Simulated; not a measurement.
# Bands by layer and vacuum level of monolayer T-SnSe2, strain +3 %, part 2 of 3

Wanted: the bands by layer, the work function or ionisation potential, and valence spectra of monolayer T-SnSe2, strain +3 %. Spin–orbit coupling is left out of the bands unless a step names it.

DFT, PBEsol, plane-wave PAW, scalar-relativistic; PAW set soft_1.

So far, gap on the k-mesh (eV): step 2 (the crystal that the slab is cut from) 0.647.

### Step 4. Layer-resolved bands, DOS and potential

The main run: bands along the zone's path, the projected DOS and the planar potential.

input.yaml

```yaml
crystal:
  lattice:
    - [3.9253300001, 0.0, 0.0]
    - [-1.962665, 3.3994354983, 0.0]
    - [0.0, 0.0, 18.055728]
  atoms:
    - { symbol: Se, position: [0.3333333333, 0.6666666667, 0.5852662606] }
    - { symbol: Sn, position: [0.0, 0.0, 0.5] }
    - { symbol: Se, position: [0.6666666667, 0.3333333333, 0.4147337394] }
kpoints:
  mp_grid: { grid: [12, 12, 1] }
scf:
  occupations: { method: fermi_dirac, width: 0.02 }
  n_extra_bands: 8
hamiltonian:
  xc: pbesol
  pseudopotentials: { kind: paw, paw: { folder: soft_1 }, xc_functional: pbe }
output:
  forces: true
  write_potential: true
  volumetric_format: []
  dos:
    projected: true
    de: 0.05
    e_range: [-30, 12]
    method: { smearing: { sigma: 0.12, scheme: gaussian } }
  eigenstates:
    kpoints:
      - [0.33333333, 0.33333333, 0.0]
      - [0.31666667, 0.31666667, 0.0]
      - [0.3, 0.3, 0.0]
      - [0.28333333, 0.28333333, 0.0]
      - [0.26666667, 0.26666667, 0.0]
      - [0.25, 0.25, 0.0]
      # [... 40 more points ...]
      - [0.36666667, 0.26666667, 0.0]
      - [0.35, 0.3, 0.0]
    e_range: [-8.0, 6.0]
    unfold:
      supercell_matrix: [[1, 0, 0], [0, 1, 0], [0, 0, 1]]
      layers:
        axis: 3
        edges: [0.193197, 0.43605, 0.46677, 0.53323, 0.56395, 0.806803]
```

The run is started by

```console
dft run input.yaml --threads 4 --pin off --max-ram 11264MiB --backend cpu --events-out ev --progress --plain --runs-dir out
```

Numbers of over 12 decimals in the logs are rounded to 6 here.

Output:

```text
[...]
Crystal: 3 atoms, lattice volume = 240.934 Å³
Basis set: ecut = 420 eV, 4741 PW (Γ), exchange–correlation on 54×54×250 points (8 copies of the dense FFT grid, shifted against one another)
Bands: 31, of which v1, the nominal top of the filled ones, is band 23 counted from 1 (22 counted from 0)
Symmetry: 12 space group operations
[...]
k-points: 19 of 144
[...]
SCF iter   8: F=-16799.188943 eV  HF=-16799.188943 eV  |F-HF|=5.75e-9  |Δ(HF+E_count)|=   1.30e-7  Δρ=1.41e-6  dr2=3.41e-9  ethr=2.17e-10  ⟨swp⟩=17.2  Hψ=4764  notcnv=0
SCF 1 converged in 8 iterations: F = -16799.188943 eV  dr2 = 3.41e-9
[...]
SCF converged after 8 iterations
Free energy (F): -16799.188943 eV
[...]
Internal energy: -16799.188943 eV  (E = F + TS)
E sigma→0 (E₀):  -16799.188943 eV
Fermi energy:    -1.401004 eV
[...]
--- Forces (eV/Å), atoms counted from 1 ---
  atom   1  Se     0.00000000     0.00000000     0.04519665
  atom   2  Sn     0.00000000     0.00000000     0.00000000
  atom   3  Se    -0.00000000    -0.00000000    -0.04519665
  max |Σ_I F_I| component: 2.31e-18 eV/Å
--- Band table (eV; the first three rows and the last of 19) ---
  k-point 0: bands = [... 19 lower, -2.3797, -2.3797, -1.9806, -1.9806, -0.4467, 0.9834, 2.6329, 2.6329, ... 4 higher]
  k-point 1: bands = [... 19 lower, -2.6198, -2.5004, -2.2996, -1.8889, -0.0537, 1.4180, 2.5172, 2.7960, ... 4 higher]
  k-point 2: bands = [... 19 lower, -3.0410, -2.9573, -2.4272, -1.8477, 0.2742, 1.8546, 2.9735, 3.1984, ... 4 higher]
  k-point 18: bands = [... 19 lower, -5.2784, -4.8416, -2.3978, -2.3978, 0.1853, 3.7400, 3.7400, 4.7775, ... 4 higher]
```

It took 4.4 s on 4 threads of AMD EPYC 7B13 (Zen 3), shared host; peak memory 0.68 GiB.

This step gave:

```yaml
free_energy: -16799.1889 eV
fermi_energy: -1.401 eV
gap_on_the_k_mesh: 0.8759 eV
share_of_occupied_states_in_no_projected_shell: 0.0045 of the occupied states in the window
ionisation_potential_upper_face: 6.273 eV
upper_vacuum_level_less_the_lowest_empty_level_kohn_sham_affinity: 5.397 eV
ionisation_potential_lower_face: 6.273 eV
```

A(k,E), total over k along the path and E. Zero: valence-band maximum.

Ten even steps from '0' (0.03 eV⁻¹) to '9' (4.05 eV⁻¹), each cell a mean:
```
433234432111111135433322234544
001223332333333441000000022000
000000124334443211222222210000
000000001221002221100000000000
000000000012222100000000000000
000111112100110110000000000000
222221111221112222210000001222
000000000001220000122211121000
000000000000100000001122100000
011111111234543333322222211100
543222456679997533334444454445
112223332353235552110000011111
000122113410001324543222210000
012211243100000021123444433210
332233420000000002200000123333
554332100000000000122100001355
111100000000000000001222222111
000000000000000000000000000000
000000001222222211000000000000
000001221000000012210000000000
000122000000000000012210000000
222100000000000000000122222222
```
Columns: k along the path (Å⁻¹) from 0 to 2.52; rows upwards: E (eV) from -7.25 to 5.66.

A(k,E), top over k along the path and E. Zero: valence-band maximum.

Ten even steps from '0' (0.01 eV⁻¹) to '9' (1.25 eV⁻¹), each cell a mean:
```
332223322111111123332222224433
001122232221112231000000021000
000000123222222111122222210000
000000000210001211000000000000
000000000012121000000000000000
111111111100100110000000000001
222221111121012212210000001222
000000000001210000122111121000
000000000000100000001122100000
011122112234553333333222211110
554323457779997543344444555555
112333432353235552110000011111
000122112410001224443222210000
012211133000000021123333332210
332223310000000001100000012233
443322000000000000121000001344
001000000000000000001222222110
000000000000000000000000000000
000000001112222110000000000000
000000111000000011100000000000
000011000000000000011100000000
111000000000000000000011111111
```
Columns: k along the path (Å⁻¹) from 0 to 2.52; rows upwards: E (eV) from -7.25 to 5.66.

A(k,E), middle over k along the path and E. Zero: valence-band maximum.

Ten even steps from '_' (0.01 eV⁻¹) to '@' (0.66 eV⁻¹), each cell a mean:
```
@@%%**====**++++++--..........::++@@@@##++++======**%%@@@@@@
....--++++******++**##******##@@##::........____..::::......
________....::==****##@@@@@@##==::::::::::::::::::..________
________________..----......::----::..______________________
____________________..--::--::..____________________________
............::::::..........__......______________________..
::::::::::::::....::--::..::--::::----..____________::--::::
______________________::--::________..----::....::--..______
________________________________________..::::--::__________
____................::------::......................________
==--::::....::--====++##%%##**==--::----------------------==
__..........::::..--**--::--++++==::....______________....__
________..::....--++..______..--::==++++==------::..________
____..::....--**==..__________..--::..::==++++++**==--::____
::----==++**++::__________________----..______....--====--::
%%%%**++==--..______________________..--::..______..::++##%%
........________________________________..------------::....
____________________________________________________________
______________..--==++++++++++++==::________________________
________..::++++--..............::==++--..__________________
....::==++==..______________________..--++==::::::::........
****++--..______________________________..::==++++++++******
```
Columns: k along the path (Å⁻¹) from 0 to 2.52; rows upwards: E (eV) from -7.25 to 5.66.

Peaks of A(k,E) at the labelled points: for each region the eleven nearest the zero at most, each over 6 % of that point's highest, and the highest may be left out; weight and spread sum the levels within three half widths or 0.3 eV, so near peaks share levels. Peaks of the spectral function, the first 40 of 54 rows:

| point | weight on | E (eV) | A (1/eV) | weight near the peak | rms spread of levels (eV) |
| --- | --- | --- | --- | --- | --- |
| K | total | -7.01 | 1.61 | 1 | 0 |
| K | total | -3.43 | 3.48 | 3 | 0.206 |
| K | total | -3.03 | 2.204 | 3 | 0.206 |
| K | total | -0.55 | 3.223 | 2 | 0 |
| K | total | 2.03 | 1.627 | 1 | 0 |
| K | total | 5.59 | 3.194 | 2 | 0 |
| K | top | -7.01 | 0.207 | 0.127 | 0 |
| K | top | -3.41 | 0.893 | 0.826 | 0.213 |
| K | top | -3.01 | 0.671 | 0.826 | 0.213 |
| K | top | -0.55 | 1.075 | 0.669 | 0 |
| K | top | 2.03 | 0.559 | 0.345 | 0 |
| K | top | 5.59 | 0.799 | 0.5 | 0 |
| K | middle | -7.01 | 0.654 | 0.409 | 0 |
| K | middle | -3.43 | 0.878 | 0.603 | 0.136 |
| K | middle | -0.55 | 0.421 | 0.259 | 0 |
| K | middle | 2.03 | 0.308 | 0.189 | 0 |
| K | middle | 5.59 | 1.065 | 0.668 | 0 |
| Γ | total | -5.25 | 1.606 | 1 | 0 |
| Γ | total | -0.55 | 4.898 | 5 | 0.226 |
| Γ | total | -0.15 | 4.089 | 5 | 0.226 |
| Γ | total | 1.41 | 1.743 | 1 | 0 |
| Γ | total | 2.83 | 1.712 | 1 | 0 |
| Γ | total | 4.49 | 3.283 | 2 | 0 |
| Γ | top | -5.25 | 0.406 | 0.253 | 0 |
| Γ | top | -0.55 | 1.493 | 1.579 | 0.229 |
| Γ | top | -0.15 | 1.34 | 1.579 | 0.229 |
| Γ | top | 1.41 | 0.398 | 0.223 | 0 |
| Γ | top | 2.83 | 0.39 | 0.227 | 0 |
| Γ | top | 4.49 | 0.578 | 0.345 | 0 |
| Γ | middle | -5.25 | 0.551 | 0.345 | 0 |
| Γ | middle | -0.55 | 0.676 | 0.621 | 0.214 |
| Γ | middle | -0.17 | 0.449 | 0.621 | 0.214 |
| Γ | middle | 1.41 | 0.369 | 0.217 | 0 |
| Γ | middle | 2.83 | 0.307 | 0.175 | 0 |
| Γ | middle | 4.49 | 1.298 | 0.811 | 0 |
| M | total | -6.85 | 1.611 | 1 | 0 |
| M | total | -4.09 | 1.646 | 1 | 0 |
| M | total | -2.17 | 2.297 | 2 | 0.134 |
| M | total | -2.01 | 2.303 | 2 | 0.134 |
| M | total | -0.33 | 2.742 | 2 | 0.09 |

The DOS has structure finer than the step of the table below, so its rows give means over 2 eV, whole bins alone (the curve runs from -22.8 to 7.07 eV). Peaks (eV: height): total -20.9: 40.3, -11.4: 6.24, -0.2: 6.50, 5.8: 5.05; Se 4p -2.0: 2.54, -0.2: 6.36, 2.1: 1.84, 5.5: 1.34; Se 4s -11.4: 5.63; Sn 5p -3.7: 0.732, -2.0: 0.754, 4.5: 1.53, 5.5: 2.49; Sn 5s -6.8: 1.39, -6.0: 0.516, 1.4: 0.382, 2.1: 0.931.

The DOS by E, zero at the valence-band maximum; means over each step; values in states/eV/cell:

| E (eV) | total | Se 4p | Se 4s | Sn 5p | Sn 5s | Sn 4d |
| --- | --- | --- | --- | --- | --- | --- |
| -20 | 4.06 | 0.00750 | 0.00456 | 6.7e-4 | 5.6e-5 | 4.05 |
| -18 | 0 | 0 | 0 | 0 | 0 | 0 |
| -16 | 0 | 0 | 0 | 0 | 0 | 0 |
| -14 | 0.0946 | 0.00358 | 0.0637 | 0.00439 | 0.0229 | 0 |
| -12 | 1.91 | 0.0247 | 1.55 | 0.236 | 0.0857 | 0.00712 |
| -10 | 0 | 0 | 2.2e-5 | 0 | 0 | 0 |
| -8 | 0.0495 | 0.0168 | 0.00144 | 8.2e-6 | 0.0310 | 0 |
| -6 | 0.950 | 0.319 | 0.130 | 0.00111 | 0.494 | 4.9e-4 |
| -4 | 0.902 | 0.563 | 0.0337 | 0.292 | 0.00164 | 8.3e-4 |
| -2 | 1.93 | 1.39 | 0.0487 | 0.453 | 0.0138 | 0.00184 |
| 0 | 2.21 | 2.11 | 0.00734 | 0.0445 | 0.0190 | 0.00658 |
| 2 | 0.964 | 0.589 | 0.00800 | 0.0266 | 0.309 | 3.6e-4 |
| 4 | 1.03 | 0.224 | 0.0785 | 0.642 | 0.00361 | 9.6e-5 |
| 6 | 3.12 | 0.612 | 0.0539 | 1.01 | 0.00371 | 1.1e-4 |

Simulated valence spectra by photon energy, shown to 13 eV, since a deeper line would dwarf them at some energies; the 100 % can be that line's tail at the edge; this run's widths, added to any smearing of the DOS itself: Gaussian 0.6 eV, Lorentzian 0.2 eV plus 0.08 an eV of depth. The intensity by binding energy, zero at the valence-band maximum; values in % of the maximum within 13 eV:

| binding energy (eV) | 21.2 eV | 40.8 eV | 1486.7 eV | 5950 eV | 9251.7 eV |
| --- | --- | --- | --- | --- | --- |
| -1 | 3.18 | 4.27 | 4.25 | 3.53 | 2.69 |
| 0 | 60.6 | 61.0 | 60.8 | 50.2 | 36.7 |
| 1 | 53.8 | 54.9 | 55.7 | 48.1 | 36.0 |
| 2 | 46.2 | 48.9 | 51.5 | 49.1 | 38.5 |
| 3 | 31.2 | 34.4 | 36.9 | 36.6 | 29.3 |
| 4 | 18.5 | 21.6 | 23.7 | 24.4 | 20.0 |
| 5 | 5.07 | 8.81 | 12.3 | 16.6 | 15.9 |
| 6 | 7.15 | 13.3 | 21.8 | 33.7 | 33.8 |
| 7 | 6.50 | 12.6 | 20.1 | 30.9 | 31.2 |
| 8 | 1.36 | 5.52 | 7.31 | 9.29 | 8.93 |
| 9 | 0.571 | 5.48 | 7.31 | 9.05 | 8.57 |
| 10 | 0.347 | 7.73 | 12.4 | 17.7 | 17.2 |
| 11 | - | 18.1 | 38.9 | 64.7 | 64.5 |
| 12 | - | 24.4 | 53.5 | 90.0 | 89.8 |

Maxima picked by a test of local sharpness, so broad peaks and shoulders can be missing; peaks within 0.45 eV of a curve's cut are left out. Valence peaks, by row:

| photon energy (eV) | binding energy (eV) | height (% of the maximum within 13 eV) | main shell | its share (%) |
| --- | --- | --- | --- | --- |
| 21.2 | 6.553 | 8.103 | Se 4p | 98.4 |
| 21.2 | 2.103 | 46.57 | Se 4p | 91.13 |
| 21.2 | 0.4034 | 100 | Se 4p | 99.21 |
| 40.8 | 20.9 | 525.3 | Sn 4d | 99.93 |
| 40.8 | 11.65 | 26.07 | Se 4s | 62.61 |
| 40.8 | 6.553 | 14.87 | Se 4p | 51.62 |
| 40.8 | 2.103 | 49.42 | Se 4p | 82.6 |
| 40.8 | 0.4034 | 100 | Se 4p | 95.42 |
| 1487 | 20.9 | 419.9 | Sn 4d | 99.83 |
| 1487 | 11.65 | 58.81 | Se 4s | 83.75 |
| 1487 | 6.553 | 24.42 | Sn 5s | 42.39 |
| 1487 | 2.103 | 52.12 | Se 4p | 78.07 |
| 1487 | 0.4034 | 100 | Se 4p | 95.1 |
| 5950 | 20.9 | 177.8 | Sn 4d | 99.38 |
| 5950 | 11.65 | 100 | Se 4s | 91.17 |
| 5950 | 6.553 | 38.3 | Sn 5s | 60.2 |
| 5950 | 2.103 | 49.94 | Se 4p | 66.86 |
| 5950 | 0.4034 | 83.12 | Se 4p | 93.88 |
| 9252 | 20.9 | 99.92 | Sn 4d | 98.92 |
| 9252 | 11.65 | 100 | Se 4s | 92.53 |
| 9252 | 6.553 | 38.68 | Sn 5s | 65.81 |
| 9252 | 2.103 | 39.26 | Se 4p | 61.56 |
| 9252 | 0.4034 | 60.93 | Se 4p | 92.71 |

From the valence-band maximum. Table of planar mean, electrostatic potential by z:

z (Å), planar mean, electrostatic potential (eV) and a bar from the least value:
```
        0       6.27 ##############################
        1       6.27 ##############################
        2       6.27 ##############################
        3       6.27 ##############################
        4       6.27 ##############################
        5       6.25 ##############################
        6       5.78 #############################
        7       0.24 ############
        8      -2.81 ###
        9      -3.74 
       10      -3.12 ##
       11       0.03 ###########
       12       5.70 ############################
       13       6.24 ##############################
       14       6.27 ##############################
       15       6.27 ##############################
       16       6.27 ##############################
       17       6.27 ##############################
```

(Continued in part 3 of 3.)

[Logs are printed without paths, hosts, clocks, repeated set-up lines and the standing remarks that a program may print on its own settings, such as how far it seeks lower states.]

[Hosts, paths, dates, database ids (printed as entryN), source tags and the programs' standing remarks are cut or masked in the printed files.]

[Maps of the electrostatic potential energy from the program leave out the sawtooth potential of an applied field or a dipole correction, so their vacuum need not be flat; work functions include it.]
